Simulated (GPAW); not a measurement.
# Optical spectrum of SnO2 (Cassiterite), level by level

Settings are changed, step by step, from a base run on SnO2 (Cassiterite).

Main program and level: GPAW 26.7.0; DFT, PBE, plane-wave PAW (GPAW data sets), scalar-relativistic, RPA, optical limit.

**1. Set-up**

It takes space group P4_2/mnm (No. 136, tetragonal). The conventional cell has a = 4.738 Å, b = 4.738 Å, c = 3.187 Å, α = 90.00°, β = 90.00°, γ = 90.00°. Nearest to Sn lie 6 O at 2.05 to 2.06 Å. Nearest to O lie 3 Sn at 2.05 to 2.06 Å. Farther neighbours and most contacts between anions are not listed.

**2. Ground state**

First the ground state: is it a metal or has it a gap?

This step: DFT, PBE, plane-wave PAW (GPAW data sets), scalar-relativistic, ground state (GPAW 26.7.0).

Input file gs.py:

```python
from ase import Atoms
from ase.dft.bandgap import bandgap
from gpaw import GPAW, PW, FermiDirac

atoms = Atoms(['Sn', 'Sn', 'O', 'O', 'O', 'O'],
              cell=[[4.738000000000, 0.000000000000, 0.000000000000],
                    [0.000000000000, 4.738000000000, 0.000000000000],
                    [0.000000000000, 0.000000000000, 3.186500000000]],
              scaled_positions=[[0.500000000000, 0.500000000000, 0.500000000000],
                                [0.000000000000, 0.000000000000, 0.000000000000],
                                [0.807100000000, 0.192900000000, 0.500000000000],
                                [0.692900000000, 0.692900000000, 0.000000000000],
                                [0.192900000000, 0.807100000000, 0.500000000000],
                                [0.307100000000, 0.307100000000, 0.000000000000]],
              pbc=[True, True, True])
atoms.calc = GPAW(mode=PW(500), xc='PBE', kpts={'size': (5, 5, 7), 'gamma': True},
                  occupations=FermiDirac(0.05), maxiter=150, txt='gs.txt')
print('energy (eV)', atoms.get_potential_energy())
print('Fermi level (eV)', atoms.calc.get_fermi_level())
print('valence electrons', atoms.calc.get_number_of_electrons())
print('gap (eV)', bandgap(atoms.calc, output=None)[0])
print('direct gap (eV)', bandgap(atoms.calc, direct=True, output=None)[0])
atoms.calc.write('gs.gpw')
```

Started as:

```
OMP_NUM_THREADS=1 python gs.py
```

Numbers of over 12 decimals in the logs are rounded to 6 here.

The log of the run:

```text
__  _  _
 | _ |_)|_||  |
 |__||  | ||/\| - 26.7.0

Versions:
  Python: 3.12.14
  ASE:    3.29.0
  Numpy:  2.5.5
  Scipy:  1.18.1
  Libxc:  7.0.0

Input parameters:
  mode=PW(ecut=500.0),
  kpts=MonkhorstPack(size=(5, 5, 7), gamma=True),
  maxiter=150,
  occupations=Occupations(name='fermi-dirac', width=0.05, fixmagmom=False),
  xc=XC(name='PBE')

Diagonalizing LCAO Hamiltonian
Converting LCAO to pw mode
[...]
|         18 |         2.993 |     2.000 |
|         19 |         4.040 |     2.000 |
[...]
|         32 |        18.218 |     0.000 |
|         33 |        21.426 |     0.000 |

Gap: 1.284 eV
Transition (v -> c):
  (s=0, k=0, n=25, [0.00, 0.00, 0.00]) -> (s=0, k=0, n=26, [0.00, 0.00, 0.00])
No difference between direct/indirect transitions

--- standard output ---
energy (eV) -37.048886
Fermi level (eV) 6.725547
valence electrons 52.0
gap (eV) 1.283716
direct gap (eV) 1.283716
[key lines of the parts left out:]
Converged in 10 steps
Free energy:     -37.048886
dipole moment: (-15.484719, -15.484719, -28.333364)  # |e|*Ang
```

Run time: 41 s. Hardware: 1 thread of Arm Neoverse V1, shared host; peak memory 0.19 GiB.

Numbers from this step:

* energy: -37.05 eV
* Fermi energy: 6.726 eV
* gap on the k-mesh: 1.284 eV
* direct gap on the mesh: 1.284 eV
* electrons: 52

There is a gap, 1.28 eV on this mesh (points off the mesh can give less), so no carriers' term is needed.

**3. Bands for the response**

The response needs many more empty bands than the density does.

This step: DFT, PBE, plane-wave PAW (GPAW data sets), scalar-relativistic, bands at fixed density (GPAW 26.7.0).

Input file nscf.py:

```python
from ase.dft.bandgap import bandgap
from gpaw import GPAW, FermiDirac

calc = GPAW('gs.gpw').fixed_density(kpts={'size': (6, 6, 8), 'gamma': True}, nbands=57, convergence={'bands': 51},
                                    occupations=FermiDirac(0.001), txt='nscf.txt')
print('gap (eV)', bandgap(calc, output=None)[0])
print('direct gap (eV)', bandgap(calc, direct=True, output=None)[0])
print('top band over the Fermi level (eV)', min(calc.get_eigenvalues(kpt=k)[50] for k in range(len(calc.get_ibz_k_points()))) - calc.get_fermi_level())
calc.write('full.gpw', mode='all')
```

Started as:

```
OMP_NUM_THREADS=1 python nscf.py
```

The log of the run:

```text
Diagonalizing LCAO Hamiltonian
Converting LCAO to pw mode
convergence criteria:
- Maximum integral of absolute [eigenst]ate change: 4e-08 eV^2 / valence electron
maximum number of iterations: 150

SCF iterations
|iter     |      energy | eigst |  dens |
|iter:   1||             | +2.96 |       |
|iter:   2||             | +1.78 |       |
|iter:   3||             | +0.78 |       |
[...]
|iter:  11||             | -6.10 |       |
|iter:  12||             | -6.86 |       |
|iter:  13||             | -7.43c|       |
SCF steps: 13
  __  _  _
 | _ |_)|_||  |
 |__||  | ||/\| - 26.7.0

Versions:
  Python: 3.12.14
  ASE:    3.29.0
  Numpy:  2.5.5
  Scipy:  1.18.1
  Libxc:  7.0.0

Input parameters:
  mode=PW(ecut=500.0),
  convergence={'bands': 51},
  gpts=array([25, 25, 18]),
  kpts=MonkhorstPack(size=(6, 6, 8), gamma=True),
  maxiter=150,
  nbands=57,
  occupations=Occupations(name='fermi-dirac', width=0.001, fixmagmom=False),
  parallel={},
  xc=XC(name='PBE')

--- standard output ---
gap (eV) 1.283716
direct gap (eV) 1.283716
top band over the Fermi level (eV) 24.742078
```

Run time: 2.4 min. Hardware: 1 thread; peak memory 0.3 GiB.

**4. Dielectric function, RPA**

Local fields let the induced charge screen the field inside the cell, which as a rule lowers ε, most along directions where the density is uneven.

This step: DFT, PBE, plane-wave PAW (GPAW data sets), scalar-relativistic, RPA, optical limit (GPAW 26.7.0).

Input file df.py:

```python
from gpaw.response.df import DielectricFunction

df = DielectricFunction('full.gpw', frequencies={'type': 'nonlinear', 'domega0': 0.03, 'omega2': 8},
                        ecut=30,
                        eta=0.1,
                        nbands=51,
                        txt='df.txt')
for direction in ['x', 'z']:
    df.get_dielectric_function(xc='RPA', direction=direction, filename=f'df_{direction}.csv')
```

Started as:

```
OMP_NUM_THREADS=1 python df.py
```

The log of the run:

```text
Using integrator: PointIntegrator
NonLinearFrequencyDescriptor(from 0.000 to 48.709 eV, 462 points)
Nonperiodic BCs:  [False False False]
Using integrator: PointIntegrator
NonLinearFrequencyDescriptor(from 0.000 to 48.709 eV, 462 points)
Nonperiodic BCs:  [False False False]

Calculating chi0 body with:
    Ground state adapter containing:
    Number of spins: 1
    Number of kpoints: 288
    Number of irreducible kpoints: 65
    Number of completely occupied states: 26
    Number of partially occupied states: 26

    Linear response parametrization:
    q_c: [0.0, 0.0, 0.0]
[...]
Calculating chi0 optical extensions with:
    Ground state adapter containing:
    Number of spins: 1
    Number of kpoints: 288
    Number of irreducible kpoints: 65
    Number of completely occupied states: 26
    Number of partially occupied states: 26

    Linear response parametrization:
    Number of frequency points: 462
    Planewave cutoff: 30.0
    Number of bands: 51
    Number of planewaves: 31
    Broadening (eta): 0.1
Integrating chi0 head and wings.

Symmetries of q_c:
    Direct symmetries (Uq -> q): 8
    Indirect symmetries (TUq -> q): 0
In total 8 allowed symmetries.

65 groups of equivalent kpoints. 77.430556% reduction.

Integral kind: spectral function wings
```

Elapsed: 24 s, on 1 thread; peak memory 0.26 GiB.

This step gave:

- electronic dielectric constant ε∞, mean over x, y and z (by symmetry where fewer were run): 4.245

The Im ε has structure finer than the step of the table below, so its rows give means over 0.5 eV, whole bins alone (the curve runs from 0 to 24.7 eV). Peaks (eV: height): E ∥ x 2.06: 1.23, 3.38: 1.65, 6.44: 3.39, 6.87: 4.10, 9.75: 4.12, 14.22: 3.86; E ∥ z 4.20: 3.13, 6.39: 3.64, 7.85: 6.34, 8.83: 7.96, 14.49: 3.34.

Sum at mesh points, not converged in k; values under the direct gap are tails of Lorentzian lines. Im ε against photon energy; means over each step:

```
photon energy (eV)   E ∥ x    E ∥ z
               0.5  0.0109  0.00696
               1.0  0.0270   0.0149
               1.5  0.0766   0.0252
               2.0   0.621   0.0418
               2.5   0.553   0.0823
               3.0    1.02    0.465
               3.5    1.40     1.13
               4.0    1.14     1.53
               4.5    1.25     1.46
               5.0    1.50     1.84
               5.5    1.71     2.21
               6.0    2.28     2.89
               6.5    3.09     3.14
               7.0    3.90     3.34
               7.5    3.00     4.58
               8.0    2.50     5.62
               8.5    2.13     6.43
               9.0    3.29     7.31
               9.5    3.92     4.60
              10.0    3.89     4.30
              10.5    3.21     3.64
              11.0    2.82     2.48
              11.5    2.45     2.10
              12.0    2.44     2.12
              12.5    2.26     1.75
              13.0    2.52     2.07
              13.5    2.94     2.74
              14.0    3.75     2.98
              14.5    3.53     2.98
              15.0    2.73     2.25
              15.5    2.49     2.27
              16.0    2.10     2.35
              16.5    2.04     1.81
              17.0    1.76     2.14
              17.5    1.67     1.72
              18.0    1.44     1.48
              18.5    1.11     1.26
              19.0    1.11     1.09
              19.5    1.04    0.852
              20.0   0.853    0.950
              20.5   0.806    0.774
              21.0   0.958    0.755
              21.5   0.848    0.608
              22.0   0.978    0.629
              22.5   0.792    0.634
              23.0   0.788    0.542
              23.5   0.835    0.648
              24.0   0.695    0.616
```

**5. Long-range kernel, α = 0.8 with scissors of 0.5 eV**

A model kernel that shifts strength to the edge, as excitons do.

This step: DFT, PBE, plane-wave PAW (GPAW data sets), scalar-relativistic, linear-response TDDFT with the long-range kernel, α = 0.8, optical limit (GPAW 26.7.0).

Input file df.py:

```python
from gpaw.response.df import DielectricFunction

df = DielectricFunction('full.gpw', frequencies={'type': 'nonlinear', 'domega0': 0.03, 'omega2': 8},
                        ecut=30,
                        eta=0.1,
                        nbands=51,
                        eshift=0.5,
                        txt='df.txt')
for direction in ['x']:
    df.get_dielectric_function(xc='LR0.8', direction=direction, filename=f'df_{direction}.csv')
```

Started as:

```
OMP_NUM_THREADS=1 python df.py
```

The log of the run:

```text
Using integrator: PointIntegrator
NonLinearFrequencyDescriptor(from 0.000 to 48.709 eV, 462 points)
Nonperiodic BCs:  [False False False]
Using integrator: PointIntegrator
NonLinearFrequencyDescriptor(from 0.000 to 48.709 eV, 462 points)
Nonperiodic BCs:  [False False False]

Calculating chi0 body with:
    Ground state adapter containing:
    Number of spins: 1
    Number of kpoints: 288
    Number of irreducible kpoints: 65
    Number of completely occupied states: 26
    Number of partially occupied states: 26

    Linear response parametrization:
    q_c: [0.0, 0.0, 0.0]
[...]
Calculating chi0 optical extensions with:
    Ground state adapter containing:
    Number of spins: 1
    Number of kpoints: 288
    Number of irreducible kpoints: 65
    Number of completely occupied states: 26
    Number of partially occupied states: 26

    Linear response parametrization:
    Number of frequency points: 462
    Planewave cutoff: 30.0
    Number of bands: 51
    Number of planewaves: 31
    Broadening (eta): 0.1
Integrating chi0 head and wings.

Symmetries of q_c:
    Direct symmetries (Uq -> q): 8
    Indirect symmetries (TUq -> q): 0
In total 8 allowed symmetries.

65 groups of equivalent kpoints. 77.430556% reduction.

Integral kind: spectral function wings
```

Run time: 24 s. Hardware: 1 thread; peak memory 0.26 GiB.

Read-outs, printed or worked out from the files:

```
electronic dielectric constant ε∞ along x : 4.629
```

The sum runs over mesh points 0.25 Å⁻¹ apart with no interpolation, so peaks are partly noise of the mesh and static values carry its error.

The Im ε has structure finer than the step of the table below, so its rows give means over 0.5 eV, whole bins alone (the curve runs from 0 to 24.7 eV). Peaks (eV: height): base run 2.06: 1.23, 3.38: 1.65, 6.44: 3.39, 6.87: 4.10, 9.75: 4.12, 14.22: 3.86; long-range kernel, α = 0.8 with scissors of 0.5 eV 2.55: 1.95, 3.22: 2.22, 3.89: 2.58, 6.87: 5.21, 7.32: 5.78, 9.89: 4.71, 14.40: 3.86.

The runs together. Im ε against photon energy; means over each step:

```
photon energy (eV)  base run  long-range kernel, α = 0.8 with scissors of 0.5 eV
               0.5    0.0109                                              0.0108
               1.0    0.0270                                              0.0245
               1.5    0.0766                                              0.0482
               2.0     0.621                                               0.130
               2.5     0.553                                                1.02
               3.0      1.02                                               0.952
               3.5      1.40                                                1.68
               4.0      1.14                                                2.19
               4.5      1.25                                                1.75
               5.0      1.50                                                1.97
               5.5      1.71                                                2.40
               6.0      2.28                                                2.84
               6.5      3.09                                                3.79
               7.0      3.90                                                4.76
               7.5      3.00                                                5.05
               8.0      2.50                                                3.47
               8.5      2.13                                                3.00
               9.0      3.29                                                2.82
               9.5      3.92                                                4.37
              10.0      3.89                                                4.60
              10.5      3.21                                                4.02
              11.0      2.82                                                3.17
              11.5      2.45                                                2.74
              12.0      2.44                                                2.48
              12.5      2.26                                                2.48
              13.0      2.52                                                2.37
              13.5      2.94                                                2.71
              14.0      3.75                                                3.18
              14.5      3.53                                                3.67
              15.0      2.73                                                3.03
              15.5      2.49                                                2.31
              16.0      2.10                                                2.11
              16.5      2.04                                                1.80
              17.0      1.76                                                1.73
              17.5      1.67                                                1.51
              18.0      1.44                                                1.43
              18.5      1.11                                                1.21
              19.0      1.11                                               0.955
              19.5      1.04                                               0.975
              20.0     0.853                                               0.909
              20.5     0.806                                               0.751
              21.0     0.958                                               0.732
              21.5     0.848                                               0.873
              22.0     0.978                                               0.770
              22.5     0.792                                               0.880
              23.0     0.788                                               0.708
              23.5     0.835                                               0.714
              24.0     0.695                                               0.748
```

ε∞ along x goes from 4.15 to 4.63, at about the same cost with the bands' step included (this step alone took 24 s, against 24 s). Kernel and scissors change together here, so their effects are mixed. The two runs hold different numbers of directions, so their times don't compare closely.

(Part 1 of 2 ends here.)

[Machine, clock and banner lines and Python warnings are left out of the logs.]

[Logs are printed without paths, hosts, clocks, repeated set-up lines and the standing remarks that a program may print on its own settings, such as how far it seeks lower states.]

[Hosts, paths, dates, database ids (printed as entryN), source tags and the programs' standing remarks are cut or masked in the printed files.]
